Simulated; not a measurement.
# SiNi (Pnma): electron–phonon coupling and resistivity

Aim: how strongly do electrons couple to phonons in SiNi (Pnma), and what resistivity does that give?

Main program and level: unnamed code; DFT PBE, scalar-relativistic, plane waves, PAW; PAW set soft_1.

**What experiment says.**

For NiSi (bulk crystal), “Metallic Nickel Silicides: Experiments and Theory for NiSi and First Principles Calculations for Other Phases” (2016, arxiv:1602.05840) quotes earlier work: Sommerfeld coefficient γ (electronic specific heat coefficient) 1.73 mJ/(mol K²).

## 1. The starting structure

The structure is orthorhombic, space group Pnma (No. 62). The conventional cell has a = 5.173 Å, b = 3.338 Å, c = 5.605 Å, α = 90.00°, β = 90.00°, γ = 90.00°. Nearest to Si lie 6 Ni at 2.28 to 2.40 Å. Nearest to Ni lie 6 Si at 2.28 to 2.40 Å. Farther neighbours are not listed.

## 2. Relaxing cell and atoms

Lattice constant and positions set the bands and the force constants, so the cell is relaxed first.

Contents of input.yaml:

```yaml
crystal:
  lattice:
    - [5.1731, 0.0, 0.0]
    - [0.0, 3.3381, 0.0]
    - [0.0, 0.0, 5.6049]
  atoms:
    - { symbol: Si, position: [0.32128, 0.75, 0.0825] }
    - { symbol: Si, position: [0.17872, 0.25, 0.5825] }
    - { symbol: Si, position: [0.82128, 0.75, 0.4175] }
    - { symbol: Si, position: [0.67872, 0.25, 0.9175] }
    - { symbol: Ni, position: [0.00779, 0.25, 0.18752] }
    - { symbol: Ni, position: [0.49221, 0.75, 0.68752] }
    - { symbol: Ni, position: [0.50779, 0.25, 0.31248] }
    - { symbol: Ni, position: [0.99221, 0.75, 0.81248] }
kpoints:
  mp_grid: { grid: [6, 8, 6] }
hamiltonian:
  xc: pbe
  pseudopotentials: { kind: paw, paw: { folder: soft_1 } }
scf:
  occupations: { method: gaussian, width: 0.1 }
output:
  forces: true
  stress: true
  eigenvalues: true
relax:
  adjacent_minimum: "off"
  f_tol: 0.005
  max_steps: 80
  cell: { stress_tol: 0.05 }
```

The run is started by

```bash
> dft run input.yaml --threads 16 --pin off --max-ram 92160MiB --backend cuda --events-out ev --progress --plain --runs-dir out --max-vram 78GiB
```

Numbers of over 12 decimals in the logs are rounded to 6 here.

What it wrote:

```text
Engine: dft, aarch64-unknown-linux-gnu
Pseudopotentials: kind: paw
Pseudopotential: Si, paw, valence charge 4, recommended cutoff 420 eV (normal), soft_1/Si.paw
Pseudopotential: Ni, paw, valence charge 18, recommended cutoff 420 eV (normal), soft_1/Ni.paw
Functional definition: PBE
  parameter kappa = 0.804
  parameter beta = 0.066725
  exchange = pbe_x(kappa = kappa, mu = beta*pi^2/3)
  correlation = pbe_c(beta = beta)
[...]
Crystal: 8 atoms, lattice volume = 96.787 Å³
Basis set: ecut = 420 eV, 1905 PW (Γ), exchange–correlation on 72×48×80 points (8 copies of the dense FFT grid, shifted against one another)
Bands: 53, of which v1, the nominal top of the filled ones, is band 44 counted from 1 (43 counted from 0)
Symmetry: 8 space group operations
Space group: Pnma (ITA 62), of the structure as read, at distance tolerance 4.6e-5 Å
k-points: 80 of 288
Non-local potential: Si, projectors of the file, l = 0: 2, l = 1: 2, l = 2: 1
Non-local potential: Ni, projectors of the file, l = 0: 3, l = 1: 2, l = 2: 3, l = 3: 1
PAW form: soft (Blöchl's): semilocal exchange-correlation on the pseudo side does not see the compensation charge
PAW one-centre angular grid: Si, 110 points (default); XC on 64 Gauss nodes
PAW one-centre angular grid: Ni, 590 points (default); XC on 64 Gauss nodes
Initial density: superposition of atomic densities (chi_scale 0.1, normalization cell, long waves kept (reshape's long-wave potential 0.00 eV rms))
Initial wavefunctions: pseudopotential atomic-orbital guess
[...]
Functional: x = pbe(κ = 0.804, μ = 0.219515), c = pbe(β = 0.066725)
SCF iter   1: F=—  HF=-25907.938995 eV  |F-HF|=—  |Δ(HF+E_count)|=         —  Δρ=9.36e-2  dr2=9.07e0  ethr=3.10e-3  ⟨swp⟩=8.2  Hψ=17329  notcnv=0
preconditioner: auto → Kerker (q_TF=auto, 2.685 Å⁻¹)  [metal: Δε(μ)=0.078 eV  Ē_g=7.488 eV  σ=0.100 eV  W_gap=0.38  n_scr=38 (ndim 8)  ℏωp=28.2 eV  f_vac=0.000  D(μ)=1.08/eV (n_scr^D=4)]
SCF iter   2: F=—  HF=-25906.771216 eV  |F-HF|=—  |Δ(HF+E_count)|=    1.17e0  Δρ=3.55e-2  dr2=2.01e0  ethr=3.10e-3  ⟨swp⟩=2.5  Hψ=6774  notcnv=0  defer=80
[...]
SCF iter   9: F=-25906.171265 eV  HF=-25906.171265 eV  |F-HF|=8.70e-9  |Δ(HF+E_count)|=   1.75e-7  Δρ=4.59e-6  dr2=1.68e-8  ethr=1.14e-10  ⟨swp⟩=10.7  Hψ=23355  notcnv=0
SCF 1 converged in 9 iterations: F = -25906.171265 eV  dr2 = 1.68e-8
  greatest PAW one-centre occupation: 1.000 electrons in one spin orbital (limit 2), on the Ni atom at site 7 (counted from 0), in its partial waves of l = 1
relax step   1: F+E_penalty+E_count = -25906.17126467 eV  Δ(F+E_penalty+E_count) = +0.000e0 eV  max|allowed force component| = 3.025e-2 eV/Å  Δτ_max = 0.0000 Å  P = +1.759 GPa  Ω = 96.787 Å³  (9 SCF iters, dr2 threshold 1.00e-7 eV, accepted)
[...]
Crystal: 8 atoms, lattice volume = 97.367 Å³
[...]
iter 1 solved again at ethr=8.00e-7 eV; its pass at ethr=3.10e-3 eV (dr2=7.04e-4 eV) is discarded
SCF iter   1: F=—  HF=-25906.176588 eV  |F-HF|=—  |Δ(HF+E_count)|=         —  Δρ=1.03e-3  dr2=6.29e-4  ethr=8.00e-7  ⟨swp⟩=2.3  Hψ=18538  notcnv=0
preconditioner: auto → Kerker (q_TF=auto, 2.683 Å⁻¹)  [metal: Δε(μ)=0.074 eV  Ē_g=7.022 eV  σ=0.100 eV  W_gap=0.40  n_scr=38 (ndim 8)  ℏωp=28.2 eV  f_vac=0.000  D(μ)=1.40/eV (n_scr^D=4)]
SCF iter   2: F=—  HF=-25906.176546 eV  |F-HF|=—  |Δ(HF+E_count)|=   4.17e-5  Δρ=3.75e-4  dr2=1.21e-4  ethr=7.15e-7  ⟨swp⟩=1.7  Hψ=5312  notcnv=0
[...]
SCF iter   6: F=-25906.176514 eV  HF=-25906.176514 eV  |F-HF|=1.90e-9  |Δ(HF+E_count)|=  5.57e-10  Δρ=3.53e-6  dr2=9.61e-9  ethr=8.02e-11  ⟨swp⟩=2.6  Hψ=14925  notcnv=0
SCF 2 converged in 6 iterations: F = -25906.176514 eV  dr2 = 9.61e-9
  greatest PAW one-centre occupation: 1.000 electrons in one spin orbital (limit 2), on the Ni atom at site 5 (counted from 0), in its partial waves of l = 1
relax step   2: F+E_penalty+E_count = -25906.17651378 eV  Δ(F+E_penalty+E_count) = -5.249e-3 eV  max|allowed force component| = 1.790e-2 eV/Å  Δτ_max = 0.0038 Å  P = +0.745 GPa  Ω = 97.367 Å³  energy of the carried Pulay correction = -1.641e-4 eV  (6 SCF iters, dr2 threshold 8.00e-7 eV, accepted)
[...]
Crystal: 8 atoms, lattice volume = 97.787 Å³
[...]
SCF 3 converged in 6 iterations: F = -25906.177604 eV  dr2 = 7.02e-9
relax step   3: F+E_penalty+E_count = -25906.17760397 eV  Δ(F+E_penalty+E_count) = -1.090e-3 eV  max|allowed force component| = 4.728e-3 eV/Å  Δτ_max = 0.0019 Å  P = +0.002 GPa  Ω = 97.787 Å³  energy of the carried Pulay correction = -2.821e-4 eV  (6 SCF iters, dr2 threshold 8.00e-7 eV, accepted)
[...]
SCF 4 converged in 7 iterations: F = -25906.177876 eV  dr2 = 7.14e-12
relax step   4: F+E_penalty+E_count = -25906.17787593 eV  Δ(F+E_penalty+E_count) = -2.720e-4 eV  max|allowed force component| = 4.705e-3 eV/Å  Δτ_max = 0.0000 Å  P = +0.001 GPa  Ω = 97.787 Å³  stress off target by 1.51e-2 GPa  SCF on the basis re-selected at this cell (its energy is not comparable with the rows above)  (7 SCF iters)
[...]
SCF converged after 7 iterations
Free energy (F): -25906.177876 eV
Harris-Foulkes:  -25906.177876 eV  (|F-HF|=3.64e-12)
Internal energy: -25906.171164 eV  (E = F + TS)
E sigma→0 (E₀):  -25906.174520 eV
Entropy (-TS):   -0.006712 eV (-0.839 meV/atom)
Fermi energy:    14.420451 eV
--- Per-component energies (eV) ---
  E_band       = -1325.890575
  E_kinetic    = 1540.156099
  E_local      = -15085.134720  (includes V_loc(G=0)·N_el)
  E_nonlocal   = -392.105739
  E_hartree    = 7895.555139
  E_xc         = -686.132991
  E_vxc        = -785.603952  (∫ρ·V_xc dr)
  E_paw        = -8667.918859  (= ΣΔE_a)
  E_vpaw       = -2394.316762  (= ΣTr[D̂ρ^β])
  E_aug_tail   = 0.003893  (compensation charges beyond the density's cutoff)
  E_ewald      = -10510.593987
  E_smearing   = -0.006712  (= −TS)
  E_closure    = 0.000000  (closes the sum)
  Σ components = -25906.177876   (vs F -25906.177876, Δ=0.00e0)
--- Forces (eV/Å), atoms counted from 1 ---
  atom   1  Si     0.00158362    -0.00000000    -0.00109984
  atom   2  Si    -0.00158362     0.00000000    -0.00109984
  atom   3  Si     0.00158362     0.00000000     0.00109984
  atom   4  Si    -0.00158362     0.00000000     0.00109984
  atom   5  Ni     0.00470472    -0.00000000     0.00025693
  atom   6  Ni    -0.00470472     0.00000000     0.00025693
  atom   7  Ni     0.00470472    -0.00000000    -0.00025693
  atom   8  Ni    -0.00470472     0.00000000    -0.00025693
  max |Σ_I F_I| component: 1.73e-18 eV/Å
--- Stress (GPa, compression-positive) ---
        0.015074       0.000000      -0.000000
        0.000000      -0.009233      -0.000000
       -0.000000      -0.000000      -0.002775
  P = ⅓ Tr σ = 0.0010 GPa (0.010 kbar)
--- Band table (eV; the first three rows and the last of 80) ---
  k-point 0: bands = [... 40 lower, 12.5457, 13.2583, 13.4359, 13.5277, 14.9571, 15.6081, 17.8567, 18.4819, ... 5 higher]
  k-point 1: bands = [... 40 lower, 12.7400, 13.1324, 13.4338, 13.8994, 15.1508, 15.9518, 17.3562, 18.3417, ... 5 higher]
  k-point 2: bands = [... 40 lower, 12.8471, 12.9623, 13.5894, 14.6425, 15.0724, 16.4671, 16.7665, 17.7057, ... 5 higher]
  k-point 79: bands = [... 40 lower, 12.5995, 12.5995, 12.5995, 12.5995, 16.9243, 16.9243, 16.9243, 16.9243, ... 5 higher]
--- Relaxed structure (3 steps of the walk, 3 accepted, 1 SCFs on fresh bases) ---
  F+E_penalty+E_count = -25906.17787593 eV   max|allowed force component| = 4.705e-3 eV/Å   (the final SCF, on the basis selected at the relaxed cell)
  cell:  # Å, volume = 97.7866 Å³
    - [5.205378, 0, -3.226910220819787e-18]
    - [0, 3.334988, 0]
    - [-3.496261254696956e-18, 0, 5.632911]
  atoms:
    - { symbol: Si, position: [0.320431, 0.75, 0.081914] }
    - { symbol: Si, position: [0.179569, 0.25, 0.581914] }
    - { symbol: Si, position: [0.820431, 0.75, 0.418086] }
    - { symbol: Si, position: [0.679569, 0.25, 0.918086] }
    - { symbol: Ni, position: [0.00761395, 0.25, 0.188331] }
    - { symbol: Ni, position: [0.492386, 0.75, 0.688331] }
    - { symbol: Ni, position: [0.507614, 0.25, 0.311669] }
    - { symbol: Ni, position: [0.992386, 0.75, 0.811669] }
```

Wall time 3.7 s (1 × NVIDIA GB200 with 16 threads of Arm Neoverse V2, shared host); peak memory 1.2 GiB.

This run has no spin polarisation, although Ni can carry a moment.

Relaxation path:

| step | energy less that of the first step (eV) | largest force component (eV/Å) | pressure (GPa) | volume (Å³) |
| --- | --- | --- | --- | --- |
| 1 | 0.0000 | 0.0303 | 1.76 | 96.79 |
| 2 | -0.0052 | 0.0179 | 0.75 | 97.37 |
| 3 | -0.0063 | 0.0047 | 0.00 | 97.79 |
| 4 | -0.0066 | 0.0047 | 0.00 | 97.79 |

The log counts 1 steps on a newly chosen plane-wave basis, not all of them marked here; energy and pressure can jump at such steps.

The run keeps the 8 symmetry operations that it works with, so distortions that break them were not tested.

| conventional cell, symmetrised | before | after | change |
| --- | --- | --- | --- |
| a (Å) | 5.173 | 5.205 | +0.6 % |
| b (Å) | 3.338 | 3.335 | -0.1 % |
| c (Å) | 5.605 | 5.633 | +0.5 % |
| volume (Å³/atom) | 12.10 | 12.22 | +1.0 % |

The relaxed structure:

```cif
data_structure
_symmetry_space_group_name_H-M 'P 1'
_symmetry_Int_Tables_number 1
_cell_length_a 5.2054
_cell_length_b 3.3350
_cell_length_c 5.6329
_cell_angle_alpha 90.000
_cell_angle_beta 90.000
_cell_angle_gamma 90.000
_cell_volume 97.79
loop_
_atom_site_label
_atom_site_type_symbol
_atom_site_fract_x
_atom_site_fract_y
_atom_site_fract_z
_atom_site_occupancy
Si1 Si 0.32043 0.75000 0.08191 1
Si2 Si 0.17957 0.25000 0.58191 1
Si3 Si 0.82043 0.75000 0.41809 1
Si4 Si 0.67957 0.25000 0.91809 1
Ni5 Ni 0.00761 0.25000 0.18833 1
Ni6 Ni 0.49239 0.75000 0.68833 1
Ni7 Ni 0.50761 0.25000 0.31167 1
Ni8 Ni 0.99239 0.75000 0.81167 1
```

Numbers from this step:

```yaml
pressure: 0.001022 GPa
volume_per_atom: 12.22 Å³/atom
metallic_on_mesh: yes
gap_on_the_k_mesh: 0 eV
```

The largest force is now 0.0047 eV/Å and the largest stress component 0.015 GPa.

## 3. Tight relaxation

Residual forces and stress shift phonon frequencies, so the cell is relaxed again, with tight thresholds and the mesh and smearing of this input.

Contents of input.yaml:

```yaml
crystal:
  lattice:
    - [5.2053778343, 0.0, 0.0]
    - [0.0, 3.3349875256, 0.0]
    - [0.0, 0.0, 5.6329109701]
  atoms:
    - { symbol: Si, position: [0.3204308678, 0.75, 0.0819138666] }
    - { symbol: Si, position: [0.1795691322, 0.25, 0.5819138666] }
    - { symbol: Si, position: [0.8204308678, 0.75, 0.4180861334] }
    - { symbol: Si, position: [0.6795691322, 0.25, 0.9180861334] }
    - { symbol: Ni, position: [0.0076139497, 0.25, 0.1883309531] }
    - { symbol: Ni, position: [0.4923860503, 0.75, 0.6883309531] }
    - { symbol: Ni, position: [0.5076139497, 0.25, 0.3116690469] }
    - { symbol: Ni, position: [0.9923860503, 0.75, 0.8116690469] }
kpoints:
  mp_grid: { grid: [6, 8, 6] }
hamiltonian:
  xc: pbe
  pseudopotentials: { kind: paw, paw: { folder: soft_1 } }
scf:
  occupations: { method: methfessel_paxton, width: 0.2 }
output:
  forces: true
  stress: true
  eigenvalues: true
relax:
  adjacent_minimum: "off"
  f_tol: 0.001
  max_steps: 60
  cell: { stress_tol: 0.01 }
```

What it wrote:

```text
[the first part of the log is left out]
  atom   2  Si     0.00020480    -0.00000000     0.00046466
  atom   3  Si    -0.00020480     0.00000000    -0.00046466
  atom   4  Si     0.00020480    -0.00000000    -0.00046466
  atom   5  Ni     0.00049190     0.00000000     0.00042735
  atom   6  Ni    -0.00049190     0.00000000     0.00042735
  atom   7  Ni     0.00049190    -0.00000000    -0.00042735
  atom   8  Ni    -0.00049190    -0.00000000    -0.00042735
  max |Σ_I F_I| component: 6.94e-18 eV/Å
--- Stress (GPa, compression-positive) ---
[...]
cell:  # Å, volume = 97.7679 Å³
    - [5.204252, 0, 2.2038290751583394e-19]
    - [0, 3.336893, 0]
    - [2.384836100058841e-19, 0, 5.629833]
  atoms:
    - { symbol: Si, position: [0.320482, 0.75, 0.082057] }
    - { symbol: Si, position: [0.179518, 0.250000, 0.582057] }
    - { symbol: Si, position: [0.820482, 0.75, 0.417943] }
    - { symbol: Si, position: [0.679518, 0.250000, 0.917943] }
    - { symbol: Ni, position: [0.00775091, 0.250000, 0.188255] }
    - { symbol: Ni, position: [0.492249, 0.75, 0.688255] }
    - { symbol: Ni, position: [0.507751, 0.250000, 0.311745] }
    - { symbol: Ni, position: [0.992249, 0.75, 0.811745] }
[key lines of the parts left out:]
P = ⅓ Tr σ = 0.0007 GPa (0.007 kbar)
```

Wall time 3.9 s (1 × NVIDIA GB200 with 16 threads); peak memory 1.2 GiB.

Little changed from the start: no atom moved by 0.005 Å and no cell edge by 0.1 %.

Numbers from this step:

| Item | Value |
| --- | --- |
| pressure | 6.98e-4 GPa |

The largest force is now 4.9e-4 eV/Å and the largest stress component 0.0056 GPa, small enough for phonons.

(Continued in part 2 of 2.)

[Logs are printed without paths, hosts, clocks, repeated set-up lines and the standing remarks that a program may print on its own settings, such as how far it seeks lower states.]

[Hosts, paths, dates, database ids (printed as entryN), source tags and the programs' standing remarks are cut or masked in the printed files.]
